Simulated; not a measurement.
# Angle-resolved view of the (001) face of TiSi2 (24-atom slab), part 4 of 4

Aim: the bands that angle-resolved photoemission would see on the (001) face of TiSi2 (24-atom slab), and the vacuum level.

DFT, PBE, plane-wave PAW, scalar-relativistic; PAW set soft_1.

So far. Step 2 (The crystal that the slab is cut from): At the Fermi level the DOS is 2.18 states/eV a cell, and on the broadened curves Ti 3d holds 70 % of the total there. Step 4 (Bands by layer): The largest force component on a free atom is 0.024 eV/Å, so the atoms are at rest for these settings too. At the Fermi level the DOS is 11.70 states/eV a cell, and on the broadened curves Ti 3d holds 62 % of the total there.

### 9. Z+1 stand-in on atom 9

System of this step: Ti7VSi16. The cell holds 24 atoms: 16 Si, 7 Ti and 1 V. Cell: a = 4.760 Å, b = 8.236 Å, c = 28.915 Å, α = 90.0°, β = 90.0°, γ = 149.9°. It derives from TiSi2. Regions: L1, 3 atoms (2 Si and 1 Ti); L2, 3 atoms (2 Si and 1 Ti); L3, 3 atoms (2 Si and 1 V); mid, 6 atoms (4 Si and 2 Ti); rest, 9 atoms (6 Si and 3 Ti). Vacuum lies along c.

The same swap on atom 9.

input.yaml reads:

```yaml
crystal:
  lattice:
    - [4.7595489545, 0.0, 0.0]
    - [-7.1258533791, 4.1296379527, 0.0]
    - [0.0, 0.0, 28.91525]
  atoms:
    - { symbol: Si, position: [0.9782880384, 0.1490165286, 0.7592179818] }
    - { symbol: Si, position: [1.0217119616, 0.8509834714, 0.7592179818] }
    - { symbol: Ti, position: [1.0, 0.5, 0.7598207398] }
    - { symbol: Si, position: [0.5018732775, 0.1632802352, 0.685047317] }
    - { symbol: Si, position: [0.4981267225, 0.8367197648, 0.685047317] }
    - { symbol: Ti, position: [0.5, 0.5, 0.6857001666] }
    - { symbol: Si, position: [0.9942029558, 0.660012036, 0.6105760252] }
    - { symbol: Si, position: [1.0057970442, 0.339987964, 0.6105760252] }
    - { symbol: V, position: [1.0, 1.0, 0.6108998824] }
    - { symbol: Si, position: [0.5, 0.333, 0.536844745] }
    - { symbol: Si, position: [0.5, 0.667, 0.536844745] }
    - { symbol: Ti, position: [0.5, 1.0, 0.536844745] }
    - { symbol: Si, position: [1.0, 0.167, 0.463155255] }
    - { symbol: Si, position: [1.0, 0.833, 0.463155255] }
    - { symbol: Ti, position: [1.0, 0.5, 0.463155255] }
    - { symbol: Si, position: [0.5057970442, 0.839987964, 0.3894239748] }
    - { symbol: Si, position: [0.4942029558, 0.160012036, 0.3894239748] }
    - { symbol: Ti, position: [0.5, 0.5, 0.3891001176] }
    - { symbol: Si, position: [0.9981267225, 0.3367197648, 0.314952683] }
    - { symbol: Ti, position: [1.0, 1.0, 0.3142998334] }
    - { symbol: Si, position: [1.0018732775, 0.6632802352, 0.314952683] }
    - { symbol: Si, position: [0.5217119616, 0.3509834714, 0.2407820182] }
    - { symbol: Si, position: [0.4782880384, 0.6490165286, 0.2407820182] }
    - { symbol: Ti, position: [0.5, 1.0, 0.2401792602] }
kpoints:
  mp_grid: { grid: [16, 10, 1] }
scf:
  occupations: { method: fermi_dirac, width: 0.05 }
  n_extra_bands: 20
hamiltonian:
  xc: pbe
  pseudopotentials: { kind: paw, paw: { folder: soft_1 } }
output:
  forces: true
  write_potential: true
  volumetric_format: []
efield:
  axis: 3
  dipole_correction: true
```

Command:

```sh
> dft run input.yaml --threads 4 --pin off --max-ram 14336MiB --backend cpu --events-out ev --progress --plain --runs-dir out
```

Numbers of over 12 decimals in the logs are rounded to 6 here.

What it wrote:

```text
[...]
Crystal: 24 atoms, lattice volume = 568.335 Å³
Basis set: ecut = 420 eV, 10991 PW (Γ), exchange–correlation on 64×120×400 points (8 copies of the dense FFT grid, shifted against one another)
Bands: 101, of which v1, the nominal top of the filled ones, is band 81 counted from 1 (80 counted from 0)
Symmetry: 2 space group operations
[...]
k-point 0: bands = [... 77 lower, 4.8818, 4.9256, 4.9814, 5.1950, 6.1884, 6.3041, 6.3361, 6.5617, ... 16 higher]
  k-point 1: bands = [... 77 lower, 4.8701, 4.9233, 4.9805, 5.4373, 6.1356, 6.2709, 6.3372, 6.3787, ... 16 higher]
  k-point 2: bands = [... 77 lower, 5.0216, 5.0896, 5.2780, 5.6983, 6.0024, 6.0684, 6.1302, 6.4178, ... 16 higher]
  k-point 81: bands = [... 77 lower, 5.8217, 6.0290, 6.0734, 6.1940, 6.3242, 6.4977, 6.8634, 6.8769, ... 16 higher]
[key lines of the parts left out:]
SCF converged after 11 iterations
Free energy (F): -30591.455701 eV
Fermi energy:    6.118487 eV
Dipole field:    D = -0.000411 V/Å  (p = -0.001291 e·Å, saw-weighted, corrected)
Work function:   Φ+ = 3.6906 eV   Φ− = 3.6787 eV
```

Run time: 6.9 min. Hardware: 4 threads of Intel Xeon at 2.50GHz (Skylake/Cascade Lake), shared host; peak memory 3.6 GiB; 27 min of CPU time.

Numbers from this step:

```yaml
free_energy: -30591.4557 eV
energy_at_zero_smearing: -30591.4051 eV
smearing_term_ts: 0.1013 eV
fermi_energy: 6.118 eV
symmetry_operations: 2
```

### 10. Z+1 stand-in on atom 7

System of this step: Ti8Si15P. The cell holds 24 atoms: 15 Si, 8 Ti and 1 P. Its edges and angles: a = 4.760 Å, b = 8.236 Å, c = 28.915 Å, α = 90.0°, β = 90.0°, γ = 149.9°. It derives from TiSi2. Regions: L1, 3 atoms (2 Si and 1 Ti); L2, 3 atoms (2 Si and 1 Ti); L3, 3 atoms (1 P, 1 Ti and 1 Si); mid, 6 atoms (4 Si and 2 Ti); rest, 9 atoms (6 Si and 3 Ti). Vacuum lies along c.

The same swap on atom 7.

input.yaml, as its differences from that of step 9:

```diff
@@ -12,5 +12,5 @@
     - { symbol: Ti, position: [0.5, 0.5, 0.6857001666] }
-    - { symbol: Si, position: [0.9942029558, 0.660012036, 0.6105760252] }
+    - { symbol: P, position: [0.9942029558, 0.660012036, 0.6105760252] }
     - { symbol: Si, position: [1.0057970442, 0.339987964, 0.6105760252] }
-    - { symbol: V, position: [1.0, 1.0, 0.6108998824] }
+    - { symbol: Ti, position: [1.0, 1.0, 0.6108998824] }
     - { symbol: Si, position: [0.5, 0.333, 0.536844745] }
```

What it wrote:

```text
[...]
Crystal: 24 atoms, lattice volume = 568.335 Å³
Basis set: ecut = 420 eV, 10991 PW (Γ), exchange–correlation on 64×120×400 points (8 copies of the dense FFT grid, shifted against one another)
Bands: 101, of which v1, the nominal top of the filled ones, is band 81 counted from 1 (80 counted from 0)
Symmetry: 1 space group operations
[...]
k-point 0: bands = [... 77 lower, 4.9073, 4.9664, 4.9957, 5.1691, 6.2413, 6.3423, 6.3797, 6.5947, ... 16 higher]
  k-point 1: bands = [... 77 lower, 4.9046, 4.9645, 4.9855, 5.4288, 6.1810, 6.3112, 6.3806, 6.4156, ... 16 higher]
  k-point 2: bands = [... 77 lower, 5.0495, 5.0969, 5.3142, 5.6956, 6.0222, 6.1107, 6.1780, 6.4642, ... 16 higher]
  k-point 81: bands = [... 77 lower, 5.9111, 6.0354, 6.1144, 6.2814, 6.3573, 6.5053, 6.8777, 6.8967, ... 16 higher]
[key lines of the parts left out:]
SCF converged after 11 iterations
Free energy (F): -30299.221296 eV
Fermi energy:    6.163809 eV
Dipole field:    D = -0.001779 V/Å  (p = -0.005589 e·Å, saw-weighted, corrected)
Work function:   Φ+ = 3.7209 eV   Φ− = 3.6695 eV
```

Run time: 6.9 min. Hardware: 4 threads; peak memory 3.6 GiB; 27 min of CPU time.

This step gave:

```
free energy             : -30299.2213 eV
energy at zero smearing : -30299.1718 eV
smearing term TS        : 0.09900 eV
Fermi energy            : 6.164 eV
symmetry operations     : 1
```

### 11. Shifts from the Z+1 runs

An atom with a screened core hole acts like the next element, so the difference of two such total energies is the shift between the two sites; positive is more bound. Shifts count from the last listed atom of each element.

```
atom   region  replaced by  shell meant  free energy (eV)  shift (eV)
 Ti3  layer 1            V           2p        -30590.973       +0.48
 Ti6  layer 2            V           2p        -30591.383       +0.07
 Ti9  layer 3            V           2p        -30591.456       +0.00
 Si1  layer 1            P           2p        -30299.375       -0.15
 Si4  layer 2            P           2p        -30299.189       +0.03
 Si7  layer 3            P           2p        -30299.221       +0.00
```

The stand-in's nearest image is 4.8 Å away. The method gives no absolute levels and the same shift for every shell of an atom.

### 12. Outcome

| Property | Result |
| --- | --- |
| work function | 3.67 eV |
| Ti 3d centre of the filled part above −10 eV, from the plotted curve, middle | -2.21 eV |
| Ti 3d centre of the filled part above −10 eV, from the plotted curve, layer 1 | -2.04 eV |
| Ti 3d centre of the filled part above −10 eV, from the plotted curve, layer 3 | -2.22 eV |
| Ti core shifts among the listed atoms, from the last listed one | +0.00 to +0.48 eV |
| Si core shifts among the listed atoms, from the last listed one | -0.15 to +0.03 eV |

The Fermi level of the (001) face of TiSi2 (24-atom slab) lies 3.67 eV below the vacuum. Only the strongest levels a point were stored, too few to count surface states. Core shifts by the Z+1 route: Ti +0.00 to +0.48 eV; Si -0.15 to +0.03 eV. Among the sites run, the most bound Ti 2p level is that of Ti3 (layer 1), bonded to 8 Si; the least bound, 0.48 eV shallower, that of Ti9 (layer 3), bonded to 10 Si. Electronegativity alone would give the other order, so something outweighs it here, such as the screening of the hole. Among the sites run, the most bound Si 2p level is that of Si4 (layer 2), bonded to 5 Si and 5 Ti; the least bound, 0.19 eV shallower, that of Si1 (layer 1), bonded to 4 Ti and 3 Si. At 21.2 eV the valence spectrum has its highest listed peak within 10.8 eV at 1.1 eV (Ti 3d). At 1486.7 eV the valence spectrum has its highest listed peaks within 13 eV at 1.3 eV (mixed, Ti 3d leading), 2.3 eV (mixed, Si 3s leading), 6.2 eV (Si 3s), 7.0 eV (Si 3s) and 8.0 eV (Si 3s). The shell named is the one with most of the intensity, cross sections included, not always the one with most states there. In the main run, from 1486.7 eV towards hard X-rays the Si 3s share grows by 17 points, as its cross section falls more slowly with photon energy than those of the shells it gains on. The program warns of density or levels in the vacuum in some of these runs, so vacuum levels and energy differences can be a little off.

[Logs are printed without paths, hosts, clocks, repeated set-up lines and the standing remarks that a program may print on its own settings, such as how far it seeks lower states.]

[Hosts, paths, dates, database ids (printed as entryN), source tags and the programs' standing remarks are cut or masked in the printed files.]

[Maps of the electrostatic potential energy from the program leave out the sawtooth potential of an applied field or a dipole correction, so their vacuum need not be flat; work functions include it.]
